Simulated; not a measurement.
# ThIr5 (P6/mmm): ballistic conductance

Wanted: the ballistic conductance of ThIr5 (P6/mmm) along low-index directions, as a figure of merit for narrow wires.

Program: an electronic-structure code. Level of theory: plane-wave DFT, PBEsol, PAW files; ballistic transport by layer matching (Landauer), zero bias. Results are calculated unless marked as measured.

### 1. Set-up

It takes space group P6/mmm (No. 191, hexagonal). Conventional cell: a = 5.305 Å, b = 5.305 Å, c = 4.357 Å, α = 90.00°, β = 90.00°, γ = 120.00°. Nearest to Th lie 6 Ir at 3.06 Å. Ir has 9 Ir at 2.66 to 3.06 Å and 3 Th at 3.06 Å nearest. Nearest to Ir lie 8 Ir at 2.65 to 2.66 Å. Farther neighbours are not listed.

Structure file:

```cif
data_structure
_symmetry_space_group_name_H-M 'P6/mmm'
_symmetry_Int_Tables_number 191
_cell_length_a 5.3049
_cell_length_b 5.3049
_cell_length_c 4.3568
_cell_angle_alpha 90.000
_cell_angle_beta 90.000
_cell_angle_gamma 120.000
_cell_volume 106.18
loop_
_atom_site_label
_atom_site_type_symbol
_atom_site_symmetry_multiplicity
_atom_site_Wyckoff_symbol
_atom_site_fract_x
_atom_site_fract_y
_atom_site_fract_z
_atom_site_occupancy
Th1 Th 1 a 0.00000 0.00000 0.00000 1
Ir1 Ir 2 c 0.33333 0.66667 0.00000 1
Ir2 Ir 3 g 0.50000 0.00000 0.50000 1
```

### 2. The bulk crystal

A single point of the primitive cell comes first: the pressure and the density of states show where the cell and the Fermi level stand.

Input file input.yaml:

```yaml
crystal:
  lattice:
    - [5.3049124169, 0.0, 0.0]
    - [-2.6524562085, 4.5941889179, 0.0]
    - [0.0, 0.0, 4.35680152]
  atoms:
    - { symbol: Th, position: [0.0, 0.0, 0.0] }
    - { symbol: Ir, position: [0.3333333333, 0.6666666667, 0.0] }
    - { symbol: Ir, position: [0.6666666667, 0.3333333333, 0.0] }
    - { symbol: Ir, position: [0.5, 0.0, 0.5] }
    - { symbol: Ir, position: [0.5, 0.5, 0.5] }
    - { symbol: Ir, position: [0.0, 0.5, 0.5] }
hamiltonian:
  xc: pbesol
scf:
  occupations: { method: fermi_dirac, width: 0.1 }
kpoints:
  mp_grid: { grid: [9, 9, 10] }
output:
  dos: { projected: false, e_range: [-8, 6], de: 0.05 }
  forces: true
  stress: true
```

On the command line:

```console
> dft run input.yaml --threads 8 --pin off --max-ram 15360MiB --backend cpu --events-out ev --progress --plain --runs-dir out
```

Numbers of over 12 decimals in the logs are rounded to 6 here.

What it wrote:

```text
Engine: dft, aarch64-unknown-linux-gnu
Pseudopotentials: kind: paw
Pseudopotential: Th, paw, valence charge 12, recommended cutoff 420 eV (normal), Th.paw
Pseudopotential: Ir, paw, valence charge 17, recommended cutoff 420 eV (normal), Ir.paw
Functional definition: PBEsol
  exchange = pbesol_x
  correlation = pbesol_c
Crystal: 6 atoms, lattice volume = 106.183 Å³
Basis set: ecut = 420 eV, 2073 PW (Γ), exchange–correlation on 72×72×60 points (8 copies of the dense FFT grid, shifted against one another)
Bands: 59, of which v1, the nominal top of the filled ones, is band 49 counted from 1 (48 counted from 0)
Symmetry: 24 space group operations
Space group: P6/mmm (ITA 191), of the structure as read, at distance tolerance 4.7e-5 Å
k-points: 72 of 810
Non-local potential: Th, projectors of the file, l = 0: 3, l = 1: 2, l = 2: 2, l = 3: 3
Non-local potential: Ir, projectors of the file, l = 0: 3, l = 1: 2, l = 2: 2, l = 3: 1
PAW form: soft (Blöchl's): semilocal exchange-correlation on the pseudo side does not see the compensation charge
PAW frozen core: Th, regenerated for the run's functional, and the local potential with it (the file was generated under x = pbe(κ = 0.804, μ = 0.219515), c = pbe(β = 0.066725))
PAW frozen core: Ir, regenerated for the run's functional, and the local potential with it (the file was generated under x = pbe(κ = 0.804, μ = 0.219515), c = pbe(β = 0.066725))
PAW one-centre angular grid: Th, 590 points (default); XC on 64 Gauss nodes
PAW one-centre angular grid: Ir, 590 points (default); XC on 64 Gauss nodes
Initial density: superposition of atomic densities (neutral atoms: chi_scale 0, normalization atom), corrected by the library's trained network
Initial wavefunctions: pseudopotential atomic-orbital guess
Functional: x = pbesol(κ = 0.804, μ = 0.123457), c = pbesol(β = 0.046)
SCF iter   1: F=—  HF=-72053.631510 eV  |F-HF|=—  |Δ(HF+E_count)|=         —  Δρ=6.92e-3  dr2=4.83e-2  ethr=1.77e-3  ⟨swp⟩=4.0  Hψ=13620  notcnv=0
preconditioner: auto → Kerker (q_TF=auto, 2.687 Å⁻¹)  [metal: Δε(μ)=0.010 eV  Ē_g=6.922 eV  σ=0.100 eV  W_gap=0.02  n_scr=26 (ndim 8)  ℏωp=26.7 eV  f_vac=0.000  D(μ)=6.32/eV (n_scr^D=70)]
SCF iter   2: F=—  HF=-72053.629017 eV  |F-HF|=—  |Δ(HF+E_count)|=   2.49e-3  Δρ=3.54e-3  dr2=1.15e-2  ethr=4.97e-5  ⟨swp⟩=1.3  Hψ=4991  notcnv=0
SCF iter   3: F=—  HF=-72053.628503 eV  |F-HF|=—  |Δ(HF+E_count)|=   5.13e-4  Δρ=5.64e-4  dr2=3.91e-4  ethr=1.18e-5  ⟨swp⟩=2.0  Hψ=5414  notcnv=0  defer=1
SCF iter   4: F=—  HF=-72053.628455 eV  |F-HF|=—  |Δ(HF+E_count)|=   4.80e-5  Δρ=1.43e-4  dr2=5.58e-5  ethr=4.03e-7  ⟨swp⟩=2.3  Hψ=5533  notcnv=0  defer=1
SCF iter   5: F=—  HF=-72053.628393 eV  |F-HF|=—  |Δ(HF+E_count)|=   6.27e-5  Δρ=4.63e-5  dr2=4.31e-6  ethr=5.75e-8  ⟨swp⟩=2.0  Hψ=5734  notcnv=0  defer=1
SCF iter   6: F=—  HF=-72053.628392 eV  |F-HF|=—  |Δ(HF+E_count)|=   1.01e-6  Δρ=1.19e-5  dr2=2.84e-7  ethr=4.44e-9  ⟨swp⟩=2.0  Hψ=6056  notcnv=0  defer=1
SCF iter   7: F=-72053.628392 eV  HF=-72053.628392 eV  |F-HF|=5.28e-9  |Δ(HF+E_count)|=   3.49e-8  Δρ=3.26e-6  dr2=1.27e-8  ethr=1.03e-10  ⟨swp⟩=6.1  Hψ=15331  notcnv=0
SCF 1 converged in 7 iterations: F = -72053.628392 eV  dr2 = 1.27e-8
  greatest PAW one-centre occupation: 1.000 electrons in one spin orbital (limit 2), on the Ir atom at site 5 (counted from 0), in its partial waves of l = 0
SCF converged after 7 iterations
Free energy (F): -72053.628392 eV
Harris-Foulkes:  -72053.628392 eV  (|F-HF|=5.28e-9)
Internal energy: -72053.416898 eV  (E = F + TS)
E sigma→0 (E₀):  -72053.522645 eV
Entropy (-TS):   -0.211493 eV (-35.249 meV/atom)
Fermi energy:    21.069340 eV
--- Per-component energies (eV) ---
  E_band       = -681.204874
  E_kinetic    = 3339.507681
  E_local      = -8028.521761  (includes V_loc(G=0)·N_el)
  E_nonlocal   = 542.523411
  E_hartree    = 3180.948598
  E_xc         = -1717.319948
  E_vxc        = -1674.679469  (∫ρ·V_xc dr)
  E_paw        = -57318.516226  (= ΣΔE_a)
  E_vpaw       = -1221.932461  (= ΣTr[D̂ρ^β])
  E_aug_tail   = 0.000295  (compensation charges beyond the density's cutoff)
  E_ewald      = -12053.502700
  E_core_change = 1.463753  (= ΣΔE_core)
  E_smearing   = -0.211493  (= −TS)
  E_closure    = 0.000000  (closes the sum)
  Σ components = -72053.628392   (vs F -72053.628392, Δ=0.00e0)
--- Forces (eV/Å), atoms counted from 1 ---
  atom   1  Th     0.00000000    -0.00000000     0.00000000
  atom   2  Ir     0.00000000    -0.00000000     0.00000000
  atom   3  Ir    -0.00000000     0.00000000     0.00000000
  atom   4  Ir    -0.00000000     0.00000000     0.00000000
  atom   5  Ir     0.00000000     0.00000000     0.00000000
  atom   6  Ir     0.00000000     0.00000000     0.00000000
  max |Σ_I F_I| component: 9.25e-18 eV/Å
--- Stress (GPa, compression-positive) ---
       -4.997794      -0.000000      -0.000000
       -0.000000      -4.997794      -0.000000
       -0.000000      -0.000000      -5.974687
  P = ⅓ Tr σ = -5.3234 GPa (-53.234 kbar)
--- Band table (eV; the first three rows and the last of 72) ---
  k-point 0: bands = [... 45 lower, 20.7678, 20.7678, 21.4299, 22.0967, 22.8925, 22.8925, 22.9853, 22.9853, ... 6 higher]
  k-point 1: bands = [... 45 lower, 20.7712, 20.7712, 21.4434, 21.6717, 22.2895, 22.2895, 23.1933, 23.1933, ... 6 higher]
  k-point 2: bands = [... 45 lower, 20.6205, 20.8010, 20.8010, 21.3831, 21.3831, 21.4897, 23.1414, 23.1414, ... 6 higher]
  k-point 71: bands = [... 45 lower, 20.1846, 20.7673, 20.7673, 21.1128, 21.7884, 21.7884, 22.1643, 22.9195, ... 6 higher]
```

It took 6.3 s on 8 threads of Arm Neoverse N1, shared host; peak memory 0.83 GiB.

Numbers from this step:

```
free energy             : -72053.6284 eV
energy at zero smearing : -72053.5226 eV
Fermi energy            : 21.07 eV
pressure                : -5.323 GPa
```

The density of states has structure finer than the step of the table below, so its rows give means over 0.5 eV, whole bins alone (the curve runs from -8 to 2.3 eV). Peaks (eV: height): -4.90: 10.8, -4.60: 11.3, -4.00: 10.3, -3.35: 10.6, -1.00: 12.0, -0.65: 13.5, -0.25: 10.7.

Cut short of the highest computed levels, where the bands run out. Density of states against energy, zero at the Fermi level; means over each step:

```tsv
energy (eV)	density of states (states/eV a cell)
-7.5	1.17
-7.0	2.43
-6.5	2.61
-6.0	2.49
-5.5	5.78
-5.0	7.87
-4.5	8.84
-4.0	8.48
-3.5	7.43
-3.0	6.72
-2.5	7.13
-2.0	7.15
-1.5	5.56
-1.0	8.97
-0.5	9.72
0.0	6.57
0.5	3.81
1.0	4.36
1.5	2.75
2.0	2.63
```

The pressure of -5.3 GPa shows that this functional would shrink the cell, by an amount that the stiffness sets; the lattice is kept as given.

### 3. Current along the normal of (001)

The cell is set up so that its first two vectors span the (001) plane. A perfect crystal passes every channel, so the count of right-moving states at the Fermi level is the result. The mesh across the current, 16×16, is finer than the density's, because channels open and close sharply across the zone. Energies from -0.27 to 0.27 eV in steps of 0.036 eV cover the slope of the Fermi function at 300 K, so the program can form a conductance.

Input file input.yaml:

```yaml
crystal:
  lattice:
    - [5.3049124169, 0.0, 0.0]
    - [-2.6524562085, 4.5941889179, 0.0]
    - [0.0, 0.0, 4.35680152]
  atoms:
    - { symbol: Th, position: [0.0, 0.0, 0.0] }
    - { symbol: Ir, position: [0.6666666667, 0.3333333333, 0.0] }
    - { symbol: Ir, position: [0.3333333333, 0.6666666667, 0.0] }
    - { symbol: Ir, position: [0.5, 0.0, 0.5] }
    - { symbol: Ir, position: [0.0, 0.5, 0.5] }
    - { symbol: Ir, position: [0.5, 0.5, 0.5] }
hamiltonian:
  xc: pbesol
scf:
  occupations: { method: fermi_dirac, width: 0.1 }
kpoints:
  mp_grid: { grid: [9, 9, 9] }
output:
  transmission:
    leads: [[0, 0]]
    kmesh: [16, 16]
    e_range: [-0.27, 0.27]
    de: 0.036
```

What it wrote:

```text
[...]
Crystal: 6 atoms, lattice volume = 106.183 Å³
Basis set: ecut = 420 eV, 2073 PW (Γ)
Bands: 59, of which v1, the nominal top of the filled ones, is band 49 counted from 1 (48 counted from 0)
Symmetry: 24 space group operations
[...]
k-points: 60 of 729
[...]
SCF iter   1: F=—  HF=-72053.627500 eV  |F-HF|=—  |Δ(HF+E_count)|=         —  Δρ=6.91e-3  dr2=4.87e-2  ethr=1.77e-3  ⟨swp⟩=4.1  Hψ=11345  notcnv=0
[...]
SCF iter   7: F=-72053.624431 eV  HF=-72053.624431 eV  |F-HF|=5.75e-9  |Δ(HF+E_count)|=   3.48e-8  Δρ=3.22e-6  dr2=1.30e-8  ethr=1.03e-10  ⟨swp⟩=4.3  Hψ=8098  notcnv=0
SCF 1 converged in 7 iterations: F = -72053.624431 eV  dr2 = 1.30e-8
[...]
transmission: 24 of 240 steps passed
transmission: 48 of 240 steps passed
[...]
transmission: 240 of 240 steps passed
SCF converged after 7 iterations
Free energy (F): -72053.624431 eV
[...]
Internal energy: -72053.408784 eV  (E = F + TS)
E sigma→0 (E₀):  -72053.516607 eV
Entropy (-TS):   -0.215647 eV (-35.941 meV/atom)
Fermi energy:    21.070242 eV
[...]
--- Band table (eV; the first three rows and the last of 60) ---
  k-point 0: bands = [... 45 lower, 20.7684, 20.7684, 21.4301, 22.0966, 22.8933, 22.8933, 22.9840, 22.9840, ... 6 higher]
  k-point 1: bands = [... 45 lower, 20.7732, 20.7732, 21.4468, 21.5773, 22.1969, 22.1969, 23.1999, 23.1999, ... 6 higher]
  k-point 2: bands = [... 45 lower, 20.3491, 20.8141, 20.8141, 21.1693, 21.1693, 21.5068, 23.0998, 23.0998, ... 6 higher]
  k-point 59: bands = [... 45 lower, 20.4368, 20.7645, 20.7645, 21.1373, 21.7174, 21.7174, 22.1332, 23.0348, ... 6 higher]
--- Transmission ---
  basis      : 211 plane waves across, 8 finite elements along
  points     : 30, standing for a mesh of 16 x 16
  filling    : by the input's occupations and mesh, since the crystals that have channels conduct as metals do. If one of these is a semiconductor, that mesh has misplaced its level
  energies   : 16 from -0.270000 to 0.270000 eV about the Fermi level, 0.036000 eV apart; the leads are filled to 0.000000 eV, and channels, transmission and decay are at 0.018000 eV
  crystal 0  : Th1Ir5, at the sites [0, 0], period 4.3568 Å: whole cells are its period
    offset         : up to 0.0000 Å between an atom of the period and one for which it stands
    filled         : 23.1 meV over the level at which it is neutral
    channels       : 2.832031e0 a spin
    conductance    : 9.3820e14 S/m² at 300 K; may be off by some 0.0 % by where its bands' edges are placed, 6.9 % from the k-mesh, 3.2 % from the distance to neutral
```

The job ended after 5.9 min (8 threads; peak memory 1.4 GiB; 39 min of CPU time).

Numbers from this step:

- free energy: -72053.6244 eV
- energy at zero smearing: -72053.5166 eV
- cell area: 24.37 Å²
- ballistic conductance of the lead: 9.38e14 S/m²
- estimated errors of the lead's conductance: 0, 6.9, 3.2 % (band edges, k-mesh, distance from neutral)
- lead conductance per cell: 2.951 G₀

Per spin. The open channels, zone mean, lead by energy, zero at the Fermi level:

```tsv
energy (eV)	open channels, zone mean, lead
-0.270	3.91
-0.234	3.65
-0.198	3.49
-0.162	3.35
-0.126	3.06
-0.090	2.99
-0.054	3.29
-0.018	3.02
0.018	2.83
0.054	2.83
0.090	2.34
0.126	2.25
0.162	2.05
0.198	2.14
0.234	2.27
0.270	2.19
```

Open channels over k1 and k2. At -0.0180 eV from the Fermi level (the log's summary may quote the solved energy on the other side of it).

Ten even steps from '0' (1.00) to '9' (7.00):
```
1113113111333333
3111000111335553
3313111131333553
1101633361011353
3101389983101333
3301395659310333
1111396886931111
5113685868586311
1111139688693111
3333013956593103
3333101389983101
1353110163336101
3355333131111313
3355533111000111
1333333111311311
5133133151331331
```
Columns: k1 (b1) from -0.5 to 0.438; rows upwards: k2 (b2) from -0.5 to 0.438.

K parallel (0, 0); listed up to 1.5 Å⁻¹. The Im kz of the slowest decaying states by energy, zero at the Fermi level:

```tsv
energy (eV)	decay 1 (Å⁻¹)	decay 2 (Å⁻¹)	decay 3 (Å⁻¹)	decay 4 (Å⁻¹)
-0.270	0.248	0.255	0.432	0.507
-0.234	0.260	0.299	0.444	0.512
-0.198	0.272	0.328	0.456	0.517
-0.162	0.284	0.350	0.467	0.522
-0.126	0.0532	0.295	0.367	0.476
-0.090	0.0854	0.307	0.382	0.486
-0.054	0.104	0.110	0.320	0.396
-0.018	0.132	0.157	0.332	0.408
0.018	0.153	0.191	0.345	0.419
0.054	0.173	0.214	0.357	0.429
0.090	0.194	0.232	0.370	0.438
0.126	0.217	0.246	0.383	0.447
0.162	0.241	0.257	0.395	0.456
0.198	0.267	0.269	0.406	0.463
0.234	0.274	0.300	0.417	0.468
0.270	0.0473	0.281	0.337	0.395
```

The program's largest error estimate for it is 6.9 %, from the k-mesh.

By hand: G/A = G0 N/A = 7.748×10⁻⁵ S × 2.951 / 24.37×10⁻²⁰ m² = 0.938×10¹⁵ S/m², with N the thermal mean of the channels per spin.

### 4. Current along the normal of (100)

The cell is set up so that its first two vectors span the (100) plane. A perfect crystal passes every channel, so the count of right-moving states at the Fermi level is the result.

System of this step: ThIr5. Symmetry: P6/mmm, No. 191, hexagonal system. Conventional cell: a = 5.305 Å, b = 5.305 Å, c = 4.357 Å, α = 90.00°, β = 90.00°, γ = 120.00°. Nearest to Th lie 6 Ir at 3.06 Å. Ir has 8 Ir at 2.65 to 2.66 Å nearest. Ir has 9 Ir at 2.66 to 3.06 Å and 3 Th at 3.06 Å nearest. Nearest to Ir lie 8 Ir at 2.65 to 2.66 Å. built on the (1 0 0) plane. Farther neighbours are not listed.

Input file input.yaml:

```yaml
crystal:
  lattice:
    - [5.3049124169, 0.0, 0.0]
    - [0.0, 4.35680152, 0.0]
    - [0.0, 0.0, 9.1883778358]
  atoms:
    - { symbol: Th, position: [0.0, 0.0, 0.0] }
    - { symbol: Ir, position: [0.5, 0.5, 0.0] }
    - { symbol: Ir, position: [0.5, 0.0, 0.1666666667] }
    - { symbol: Ir, position: [0.25, 0.5, 0.25] }
    - { symbol: Ir, position: [0.75, 0.5, 0.25] }
    - { symbol: Ir, position: [0.0, 0.0, 0.3333333333] }
    - { symbol: Th, position: [0.5, 0.0, 0.5] }
    - { symbol: Ir, position: [0.0, 0.5, 0.5] }
    - { symbol: Ir, position: [0.0, 0.0, 0.6666666667] }
    - { symbol: Ir, position: [0.25, 0.5, 0.75] }
    - { symbol: Ir, position: [0.75, 0.5, 0.75] }
    - { symbol: Ir, position: [0.5, 0.0, 0.8333333333] }
hamiltonian:
  xc: pbesol
scf:
  occupations: { method: fermi_dirac, width: 0.1 }
kpoints:
  mp_grid: { grid: [8, 9, 5] }
output:
  transmission:
    leads: [[0, 0]]
    kmesh: [14, 18]
    e_range: [-0.27, 0.27]
    de: 0.036
```

What it wrote:

```text
[...]
Crystal: 12 atoms, lattice volume = 212.366 Å³
Basis set: ecut = 420 eV, 4145 PW (Γ)
Bands: 117, of which v1, the nominal top of the filled ones, is band 97 counted from 1 (96 counted from 0)
Symmetry: 16 space group operations
[...]
k-points: 75 of 360
[...]
SCF iter   1: F=—  HF=-144107.257030 eV  |F-HF|=—  |Δ(HF+E_count)|=         —  Δρ=6.92e-3  dr2=9.97e-2  ethr=1.77e-3  ⟨swp⟩=4.1  Hψ=28541  notcnv=0
[...]
SCF iter   7: F=-144107.250242 eV  HF=-144107.250242 eV  |F-HF|=7.57e-9  |Δ(HF+E_count)|=   5.70e-8  Δρ=2.90e-6  dr2=1.89e-8  ethr=5.15e-11  ⟨swp⟩=6.4  Hψ=20435  notcnv=0
SCF 1 converged in 7 iterations: F = -144107.250242 eV  dr2 = 1.89e-8
[...]
transmission: 176 of 1760 steps passed
transmission: 352 of 1760 steps passed
[...]
transmission: 1760 of 1760 steps passed
SCF converged after 7 iterations
Free energy (F): -144107.250242 eV
[...]
Internal energy: -144106.821478 eV  (E = F + TS)
E sigma→0 (E₀):  -144107.035860 eV
Entropy (-TS):   -0.428764 eV (-35.730 meV/atom)
Fermi energy:    21.072968 eV
[...]
--- Band table (eV; the first three rows and the last of 75) ---
  k-point 0: bands = [... 93 lower, 20.6641, 20.7684, 20.7686, 20.7992, 21.4313, 21.6151, 22.0969, 22.8936, ... 16 higher]
  k-point 1: bands = [... 93 lower, 20.7015, 20.7160, 20.7412, 20.8026, 21.4131, 21.6438, 21.7155, 22.4666, ... 16 higher]
  k-point 2: bands = [... 93 lower, 20.5402, 20.5885, 20.9186, 20.9929, 21.1045, 21.2695, 21.7632, 21.9490, ... 16 higher]
  k-point 74: bands = [... 93 lower, 20.4910, 20.8410, 20.8410, 21.0808, 21.0808, 21.2718, 21.2718, 22.0617, ... 16 higher]
--- Transmission ---
  basis      : 207 plane waves across, 22 finite elements along
  points     : 80, standing for a mesh of 14 x 18
[...]
crystal 0  : Ir10Th2, at the sites [0, 0], period 9.1884 Å: whole cells are its period
[...]
filled         : 26.0 meV over the level at which it is neutral
    channels       : 2.202381e0 a spin
[...]
slowest decay  : 0.0271 /Å at (0.5000, 0.4444)
```

Elapsed: 30 min, on 8 threads; peak memory 2.3 GiB.

Numbers from this step:

```
free energy                                : -144107.2502 eV
energy at zero smearing                    : -144107.0359 eV
cell area                                  : 23.11 Å²
ballistic conductance of the lead          : 7.28e14 S/m²
estimated errors of the lead's conductance : 0, 7.2, 1.6 % (band edges, k-mesh, distance from neutral)
lead conductance per cell                  : 2.170 G₀
```

Per spin. Open channels, zone mean, lead against energy, zero at the Fermi level:

```tsv
energy (eV)	open channels, zone mean, lead
-0.270	2.78
-0.234	2.70
-0.198	2.58
-0.162	2.50
-0.126	2.27
-0.090	2.19
-0.054	2.12
-0.018	2.12
0.018	2.20
0.054	1.88
0.090	1.96
0.126	1.85
0.162	1.83
0.198	1.94
0.234	1.65
0.270	1.87
```

[end of part 1 of 2]

[Logs are printed without paths, hosts, clocks, repeated set-up lines and the standing remarks that a program may print on its own settings, such as how far it seeks lower states.]

[Hosts, paths, dates, database ids (printed as entryN), source tags and the programs' standing remarks are cut or masked in the printed files.]
